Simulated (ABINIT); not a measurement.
Related calculations, starting from SiC (F-43m).

```cif
data_structure
_symmetry_space_group_name_H-M 'P 1'
_symmetry_Int_Tables_number 1
_cell_length_a 3.0816
_cell_length_b 3.0816
_cell_length_c 3.0816
_cell_angle_alpha 60.000
_cell_angle_beta 60.000
_cell_angle_gamma 60.000
_cell_volume 20.69
loop_
_atom_site_label
_atom_site_type_symbol
_atom_site_fract_x
_atom_site_fract_y
_atom_site_fract_z
_atom_site_occupancy
Si1 Si 0.00000 0.00000 0.00000 1
C2 C 0.25000 0.25000 0.25000 1
```

The cell and positions come from the Crystallography Open Database and are kept as given unless a step says otherwise.

One G0W0 run on LDA (8×8×8 mesh, 117 bands, screening to 244.9 eV, Godby-Needs plasmon pole) corrected all points of the mesh. The rows give the lowest empty level at some of them and its correction, each set counted from its own valence top. Program: ABINIT 10.8.3.

| k point | LDA level (eV) | correction (eV) |
| --- | --- | --- |
| (0.500, 0.500, 0.000) | 1.327 | 0.921 |
| (-0.375, 0.500, 0.125) | 3.019 | 0.992 |
| (0.500, 0.375, 0.125) | 3.6 | 1.012 |
| (0.375, 0.250, 0.125) | 5.293 | 1.039 |
| (0.250, 0.125, 0.000) | 5.624 | 0.991 |
| (0.125, 0.125, 0.000) | 6.092 | 0.955 |
| (-0.125, 0.125, 0.000) | 7.009 | 1.031 |

**Question.** Fit the values against the LDA level by a straight line and predict the withheld point, (-0.375, 0.375, 0.125) (LDA level = 4.281). How good is the prediction?

Least squares: the means are x = 4.566 and y = 0.992 eV; Σ(x − x̄)(y − ȳ) = 0.2831 and Σ(x − x̄)² = 23.76, so the slope is 0.01192.

correction: 0.937 +0.01192 x eV, with an r.m.s. residual of 0.032 eV. It predicts 0.988 eV; the run gave 1.074 eV, a miss of +0.086 eV, 56 % of the range of the series. The form is too simple for this series.

A rigid shift has slope zero. Here the lowest empty band is stretched by 1.2 %, and over these points the correction spans 0.15 eV.

Limits: not at the basis limit.

Wall times in the study that this comes from, which may hold more runs than are used here (ABINIT, LDA, SiC, 2 atoms, k-mesh 8×8×8, cutoff 37 Ha), all on 4 MPI ranks of Arm Neoverse V1, shared host:

| run | bands | screening cutoff | frequencies | wall time |
| --- | --- | --- | --- | --- |
| SCF | – | – | – | 4 s |
| states at fixed density | 125 | – | – | 23 s |
| screening | 117 | 9 Ha | plasmon pole | 3.7 min |
| G0W0 self-energy | 117 | 9 Ha | plasmon pole | 37 min |

Each time is that of one step. Some steps read the files of earlier runs, which need not all be listed here.

[Paths, hosts, dates, memory and timing lines, banners, echoed tables and standing remarks are left out of the program output.]

[Logs are printed without paths, hosts, clocks, repeated set-up lines and the standing remarks that a program may print on its own settings, such as how far it seeks lower states.]

[Runs of the session that timed out or met a known fault of the program may be left out.]

[Hosts, paths, dates, database ids (printed as entryN), source tags and the programs' standing remarks are cut or masked in the printed files.]

[G0W0 gaps are taken among the corrected bands and points alone; a level outside them can change the order at an edge.]

[Where the unnamed code stands beside ABINIT at settings called matched, ABINIT's density can come from a denser mesh and the files from another edition; pairs whose starting gaps differed by over 0.03 eV were left out, so agreement reads better than it is.]
